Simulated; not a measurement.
All by the program, LDA, independent particles, without spin-orbit coupling, without spin polarisation; meshes and broadenings differ.

Question: Order these by Drude plasma energy along the first axis, lowest first.
A. SiNi3 (Pm-3m), 11.1 Å³ an atom
B. Si2W (I4/mmm), 13.5 Å³ an atom
C. AlNi (Pm-3m), 12.0 Å³ an atom
D. SiNi (Pnma), 12.1 Å³ an atom

Answer: A (1.81 eV), B (2.61 eV), D (5.79 eV), C (7.22 eV).

For reference: SiNi, a metal, with a Drude term, main peak of the conductivity above 1 eV at 4.88 eV; SiNi3, a metal, with a Drude term, main peak of the conductivity above 1 eV at 1.15 eV; AlNi, a metal, with a Drude term, main peak of the conductivity above 1 eV at 4.21 eV; Si2W, a metal, with a Drude term, main peak of the conductivity above 1 eV at 4.99 eV.

Measured cost of this study's runs, whether or not they are used above (cutoff 420 eV), on shared hosts:

| run | level | formula | atoms | k-mesh | dense mesh | hardware | wall time |
| --- | --- | --- | --- | --- | --- | --- | --- |
| SCF and bands | PBE | SiNi | 8 | 5×7×4 | – | 4 threads of Arm Neoverse V1 | 7.7 s |
| SCF and optical response | LDA | SiNi | 8 | 5×7×4 | 4×6×4 | 4 threads of Arm Neoverse V1 | 3.5 min |
| SCF and optical response | LDA | SiNi3 | 4 | 8×8×8 | 10×10×10 | 4 threads of Intel Xeon Platinum 8488C (Sapphire Rapids) | 34 s |
| SCF and bands | PBE | AlNi | 2 | 8×8×8 | – | 4 threads of Intel Xeon 6975P-C (Granite Rapids) | 0.46 s |
| SCF and optical response | LDA | AlNi | 2 | 10×10×10 | 12×12×12 | 4 threads of Intel Xeon 6975P-C (Granite Rapids) | 4.4 s |
| SCF and bands | PBE | Si2W | 3 | 10×10×10 | – | 4 threads of Intel Xeon 6975P-C (Granite Rapids) | 1.3 s |
| SCF and optical response | LDA | Si2W | 3 | 13×13×13 | 16×16×16 | 4 threads of Intel Xeon 6975P-C (Granite Rapids) | 61 s |
| SCF and bands | PBE, spin-polarised | SiNi3 | 4 | 6×6×6 | – | 4 threads of Intel Xeon at 2.50GHz (Skylake/Cascade Lake) | 28 s |
